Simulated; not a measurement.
# Cl_C in SiC (F-43m), charge −1, part 2 of 2

How does the lattice of SiC (F-43m) respond to Cl_C at charge −1, and which states lie at the filling edge? The model is a cell of 54 host atoms with 1 C taken out and 1 Cl put in.

Plane-wave PAW DFT, r2SCAN; relaxation and single points of a defect supercell at fixed charge in a uniform background.

So far: Set-up; Relaxation, r2SCAN.

**3. Single point on the relaxed structure**

Level of this step: plane-wave PAW DFT, r2SCAN; single point of a charged defect supercell on the structure relaxed with r2SCAN; PAW set soft_1.

This run also reports how far each state near the gap is spread, and the spin density at the nuclei.

qm1_M2.point/input.yaml

```yaml
crystal:
  checkpoint: "../qm1_M2.relax.run"
  host: checkpoint
total_charge: -1
basis:
  ecutwfc: 500
  xc_grid: 2
hamiltonian:
  xc: r2scan
  pseudopotentials: { kind: paw, paw: { folder: soft_1 } }
kpoints:
  mp_grid: { grid: [2, 2, 2], shift: [0.5, 0.5, 0.5] }
magnetization:
  spin_polarized: true
  initial_magnetization: 2
  spin_locking: { lock_magnetization: hard }
scf:
  occupations: { method: fixed }
  max_iter: 100
output:
  forces: true
  eigenvalues: true
  charged_corrections:
    epsilon: 7.06
    static_epsilon: 10.43
    defect_position: [0.416667, 0.416667, 0.416667]
  eigenstates: { localisation: true }
  populations: true
  efg: {}
checkpoint:
  read: "../qm1_M2.relax.run"
  write: "../qm1_M2.point.run"
  compress: false
  write_wavefunctions: false
  write_every: 100000
```

The run is started by

```bash
$ dft run input.yaml --threads 4 --pin off --max-ram 7536MiB --backend cpu --events-out ev --progress --plain --runs-dir out
```

Numbers of over 12 decimals in the logs are rounded to 6 here.

The program printed:

```text
[...]
crystal.checkpoint: the structure is that of <dir>, a `relax` run, at its step 11: its result, under r2scan at a charge of -1 e; 54 atoms read, 0 with a starting moment; crystal.structure_sha256 for this input is
[...]
Crystal: 54 atoms, lattice volume = 558.142 Å³
Basis set: ecut = 500 eV, 14163 PW (Γ), exchange–correlation on 144×144×144 points (8 copies of the dense FFT grid, shifted against one another)
Bands: 165, of which v1, the nominal top of the filled ones, is band 110 counted from 1 (109 counted from 0)
Symmetry: 1 space group operations
[...]
k-points: 4 of 8 (time reversal used)
[...]
Stability of the state it starts from, as read at its close in the collinear treatment: not read, because the mixer in use, unlike msr1, does not test its closes by its own steps (another_mixer); its run was given moments
Starting moments: Σ|m| = 2 μB on 54 of 54 sites; this step starts from the density that it was given
[...]
SCF iter   1: F=—  HF=-24879.770006 eV  |F-HF|=—  |Δ(HF+E_count)|=         —  Δρ=6.83e-7 (↑6.83e-7 ↓6.73e-7)  dr2=8.16e-9  dr2_τ=4.17e-11  dr2_m=1.19e-11  M=2.000 μB ∫|m|=2.164 μB  β_m=1.20  ethr=1.18e-11  ⟨swp⟩=3.5  Hψ=3079  notcnv=0
[...]
SCF iter   2: F=-24879.770006 eV  HF=-24879.770006 eV  |F-HF|=1.56e-9  |Δ(HF+E_count)|=   1.27e-9  Δρ=5.12e-7 (↑5.12e-7 ↓5.11e-7)  dr2=4.67e-9  dr2_τ=2.40e-11  dr2_m=8.91e-13  M=2.000 μB ∫|m|=2.164 μB  ethr=3.71e-12  ⟨swp⟩=2.0  Hψ=2232  notcnv=0
SCF 1 converged in 2 iterations: F = -24879.770006 eV  dr2 = 4.67e-9
[...]
this state was not tested for a lower state beside it, because the mixer in use, unlike msr1, does not test its closes by its own steps (another_mixer; see scf.mixing.algorithm and scf.lower_state_search)
SCF converged after 2 iterations
Magnetization: 2.0000 μB (111.0000 up, 109.0000 down)
Absolute magnetization: 2.1678 μB (∫|ρ↑−ρ↓|, with the PAW one-centre terms)
[...]
Per-site moments (μB) at R_I (Å): [(0.00254668, 0.769103), (0.016780, 0.769103), (0.00940657, 0.773665), [... 51 left out ...]
Free energy (F): -24879.770006 eV
[...]
Internal energy: -24879.770006 eV  (E = F + TS)
E sigma→0 (E₀):  -24879.770006 eV
Fermi energy:    12.003917 (↑ 12.003917, ↓ 11.632544) eV
[...]
--- Forces (eV/Å), atoms counted from 1 ---
  atom   1  Si     0.00111556    -0.00100502     0.00229948
  atom   2  C      0.00125242    -0.00182407    -0.00120524
  [... 9 atoms left out ...]
  atom  12  C     -0.00200382    -0.00253061    -0.00077277
  [... 3 atoms left out ...]
  atom  16  C      0.00374017    -0.00485750     0.00031528
  [... 7 atoms left out ...]
  atom  24  C     -0.00473581    -0.00738387     0.00471664
  [... 2 atoms left out ...]
  atom  27  Si    -0.01014632    -0.00126918    -0.01113520
  atom  28  Cl    -0.00749959     0.00199338    -0.01451017
  atom  29  Si    -0.00101455     0.00509815    -0.00588800
  [... 2 atoms left out ...]
  atom  32  C     -0.00135873    -0.00491398     0.00052676
  atom  33  Si    -0.00093613     0.00248338    -0.00004905
  atom  34  C      0.00393319     0.00004453     0.00173025
  [... 10 atoms left out ...]
  atom  45  Si    -0.00090958     0.00001206    -0.00337638
  [... 9 atoms left out ...]
  max |Σ_I F_I| component: 1.93e-3 eV/Å
--- PAW observables at the nuclei: V_zz in 10²¹ V/m², potentials from the cell's mean, atoms counted from 1 ---
  [... 22 lines on atoms farther from the defect left out ...]
  atom  12  C  V_zz =    +0.595675   η = 0.3232   by run symmetry: allowed
            electrostatic potential = -418.848108 V   contact ρ = 865.743165 e/Å³   contact ρ_s (e/Å³): all electrons +0.229249, valence +0.243128
  [... 6 lines on atoms farther from the defect left out ...]
  atom  16  C  V_zz =    +0.390021   η = 0.0685   by run symmetry: allowed
[...]
atom  24  C  V_zz =    +0.512459   η = 0.0357   by run symmetry: allowed
[...]
atom  27  Si V_zz =    +5.565813   η = 0.1135   by run symmetry: allowed
[...]
atom  28  Cl V_zz =    +7.475837   η = 0.0415   by run symmetry: allowed
[...]
atom  29  Si V_zz =    +5.266456   η = 0.1033   by run symmetry: allowed
[...]
atom  32  C  V_zz =    +0.390503   η = 0.0749   by run symmetry: allowed
[...]
atom  33  Si V_zz =   +10.079354   η = 0.0142   by run symmetry: allowed
[...]
atom  34  C  V_zz =    +0.424114   η = 0.0871   by run symmetry: allowed
[...]
atom  45  Si V_zz =    +5.224749   η = 0.1028   by run symmetry: allowed
[...]
--- Charged-cell corrections in eV (Makov–Payne, q = -1.000 e, ε = 7.060 of the electrons, 10.430 with the ions) ---
[...]
E_corr1          = +0.357746  (monopole, q²α_M/2εL)
  F Makov-Payne    = n/a  (the rows are of the electrons' constant alone; dft place-levels tells what screens the charge)
[...]
--- Band table (eV; the first three rows and the last of 8) ---
[...]
[... further k-points left out ...]
--- Löwdin populations: 54 sites ---
  site symbol       q [e]    m [muB]
     0     Si      2.9655     0.0097
     1      C      4.9909     0.0257
  [... 9 atoms left out ...]
    11      C      4.9950     0.0412
  [... 3 atoms left out ...]
    15      C      4.9943     0.0238
  [... 7 atoms left out ...]
    23      C      4.9929     0.0369
  [... 2 atoms left out ...]
    26     Si      3.1137     0.2431
    27     Cl      7.0030     0.0495
    28     Si      3.1193     0.2439
  [... 2 atoms left out ...]
    31      C      4.9943     0.0239
    32     Si      2.9624    -0.0176
    33      C      4.9965     0.0173
  [... 10 atoms left out ...]
    44     Si      3.1200     0.2425
  [... 9 atoms left out ...]
  spilling = 0.012199 (of n_electrons = 220.000000)
```

Wall time 21 s (4 threads of Intel Xeon 6975P-C (Granite Rapids), shared host); peak memory 2.8 GiB.

States next to the filling edge at the first k-point, on the run's own zero (eigenstates.tsv). The participation number counts the atoms that a state is spread over, of 54; bands count from 0.

```csv
spin,band,energy (eV),occupation,participation,largest share on,share
down,103,8.726,1.00,32.1,C24,0.07
down,104,8.836,1.00,39.6,C2,0.05
down,105,8.877,1.00,34.2,C12,0.07
down,106,9.304,1.00,37.4,C48,0.04
down,107,9.309,1.00,38.4,C18,0.04
down,108,11.633,1.00,33.3,Si27,0.07
down,109,12.018,0.00,33.0,Si45,0.07
down,110,12.227,0.00,42.3,Si33,0.06
down,111,12.594,0.00,28.6,Si27,0.11
down,112,12.973,0.00,44.2,Si29,0.04
down,113,13.037,0.00,45.9,Si33,0.05
up,105,8.834,1.00,35.3,C12,0.06
up,106,9.271,1.00,37.0,C48,0.04
up,107,9.272,1.00,37.7,C14,0.04
up,108,10.836,1.00,27.0,Si27,0.08
up,109,11.224,1.00,24.0,Si29,0.10
up,110,11.572,1.00,21.9,Si27,0.14
up,111,12.319,0.00,30.7,Si33,0.11
up,112,12.852,0.00,44.4,Si41,0.04
up,113,12.932,0.00,46.2,Si33,0.04
up,114,13.065,0.00,47.7,Si33,0.05
up,115,13.448,0.00,38.7,Si15,0.05
```

Under r2SCAN at the first k-point of a 2×2×2 shifted mesh, the highest filled state is spin down, spread over 33 of 54 atoms, and the lowest empty one, 0.38 eV above it, is spin down, spread over 33 of 54 atoms.

Löwdin populations of the atoms near the centre, and their excess over far atoms of the same element, which can also hold differences between inequivalent host sites (the log counts sites from 0):

```csv
atom,distance from the centre (Å),electrons,excess
Cl28,0.01,7.003,-
Si33,2.18,2.962,-0.010
Si29,2.44,3.119,0.146
Si27,2.44,3.114,0.141
Si45,2.45,3.120,0.147
C16,3.09,4.994,0.005
C34,3.10,4.997,0.007
C32,3.10,4.994,0.005
```

The largest moments in the atoms' spheres: Si29 0.05, Si45 0.05, Si27 0.05, Cl28 0.03, C8 0.03, C40 0.02 μB.

Contact couplings A = (2/3) μ0 ge μB gN μN ρs / (2S h), for each element's most abundant magnetic isotope:

```csv
atom,isotope,distance from the centre (Å),contact spin density (e/Å³),A (MHz)
Si29,29Si,2.44,0.624,-41.1
Si45,29Si,2.45,0.622,-41.0
Si27,29Si,2.44,0.508,-33.4
C8,13C,5.33,0.397,33.1
C44,13C,3.12,0.230,19.2
C12,13C,3.10,0.229,19.1
C4,13C,5.32,0.216,18.0
C20,13C,5.32,0.216,18.0
C26,13C,3.12,0.203,16.9
C10,13C,3.11,0.201,16.7
```

From the caveats of place-levels on the r2SCAN run of this state at a 2×2×2 shifted mesh, each cut to its opening words:

- charge −1 (2 μB): it parts from the run at its places by a charge that spreads by about 2.4 Å along one vector (1.3 Å or more is wide), by its potential at epsilon 7.06, taken [...]
- charge −1 (2 μB): flagged: stability check not made

**4. Outcome**

```yaml
charge: −1
total_moment: 2.00 μB, locked in the input
energy_over_the_lowest_state_of_this_charge_uncorrected: 0.14 eV
energy_gained_in_the_first_finished_relaxation_of_this_state_as_set_up: 8.56 eV, from the randomly displaced start
largest_displacement_from_the_ideal_sites: 0.56 Å
neighbours_of_cl28: Si 2.19, Si 2.44, Si 2.44, Si 2.44, C 3.10, C 3.10, C 3.10, C 3.10, C 3.10, C 3.10, C 3.11, C 3.11, C 3.11, C 3.11 Å
move_of_cl28_off_its_site: 0.00 Å
highest_filled_state_at_the_first_k_point: spin down, spread over 33 of 54 atoms
lowest_empty_state_at_the_first_k_point: 0.38 eV above it, spin down, spread over 33 of 54 atoms
```

In words: At charge −1 the cell relaxes by 8.56 eV from its start (a figure that depends in part on that start) in its first finished relaxation; after the last one (r2SCAN) atoms stand up to 0.56 Å from the ideal sites; at the first k-point the highest filled state is spread over 33 of 54 atoms and the lowest empty one lies 0.38 eV above it. place-levels (r2SCAN) holds charge −1 at 0 μB (lowest) and 2 μB (0.15 eV over the lowest), and puts (0/−1) at 1.97 eV (with band filling) (no change of the lowest state) above the valence top, with a gap of 1.71 eV. Another run of this charge, with another spin or start, lies 0.14 eV lower under r2SCAN at a 2×2×2 shifted mesh, a margin that sampling or further relaxation can turn. The energy fell by 8.562 eV from the randomly displaced start; against the sites as typed, Si45 ends farthest off, by 0.56 Å, once the mean shift is taken out. Under r2SCAN the spin or a carrier reads as spread out; as far as it is, those hyperfine couplings shrink as the cell grows and aren't those of a centre alone. What this leaves open: r2SCAN makes the gap too small and tends to spread out bound carriers.

[Logs are printed without paths, hosts, clocks, repeated set-up lines and the standing remarks that a program may print on its own settings, such as how far it seeks lower states.]

[Hosts, paths, dates, database ids (printed as entryN), source tags and the programs' standing remarks are cut or masked in the printed files.]

[A defect's name tells the site on which it was built; relaxed atoms can leave that site.]

[For some hosts the program warned that the k-mesh of the response run may be too coarse for force constants and the static dielectric constant; such warnings are not shown here.]
